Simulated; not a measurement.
Records of electronic-structure calculations.

### Amorphous Si (132 atoms): geometry optimisation

The cell holds 132 atoms: 132 Si. Cell: a = 13.966 Å, b = 13.966 Å, c = 13.966 Å, α = 90.0°, β = 90.0°, γ = 90.0°. 132 atoms (132 Si) placed at random at 2.26 g/cm^3, melted at 2500 K for 20 ps at fixed volume with the modified Tersoff potential (Kumagai, Izumi, Hara and Sakai, Comput. Mater. Sci. 39, 457 (2007)). Quenched from 2500 K to 300 K at 20 K/ps and fixed volume, held 5 ps. The density is a measured one.; then relaxed.

- method: Kohn-Sham DFT, PBE, PAW (set soft_2), plane waves
- program: unnamed code
- settings of one run: cutoff 420 eV, 1×1×1 k-mesh, Gaussian occupations, smearing width 0.025 eV, threads 4, repeats 1×1×1
- cost: 3 runs, 3.6 min in all on 4 threads of Intel Xeon Platinum 8488C (Sapphire Rapids), shared host (the runs of this entry)
- notes: One k-point samples the zone, so gaps and level spacings can miss the band edges.
- energy change in the relaxation: -49.99 meV/atom
- r.m.s. displacement: 0.234 Å
- largest displacement: 0.887 Å
- free energy per atom: -635.6014 eV/atom
- pressure: -0.2185 GPa
- r.m.s. force component: 0.00296 eV/Å
- spacing of highest filled and lowest empty level: 0.1483 eV
- wall time of the 3 DFT runs: 3.6 min

Relaxation lowers the energy by 50.0 meV/atom and moves atoms by 0.23 Å r.m.s.; the r.m.s. force component goes from 0.48 to 0.0030 eV/Å, the pressure goes from -0.45 to -0.22 GPa. By the final cutoffs 6 of 269 bonded pairs parted and 2 joined. From the first step to the last the energy fell by 6.599 eV, and the largest move was 0.89 Å (Si8).

[Hosts, paths, dates, database ids (printed as entryN), source tags and the programs' standing remarks are cut or masked in the printed files.]
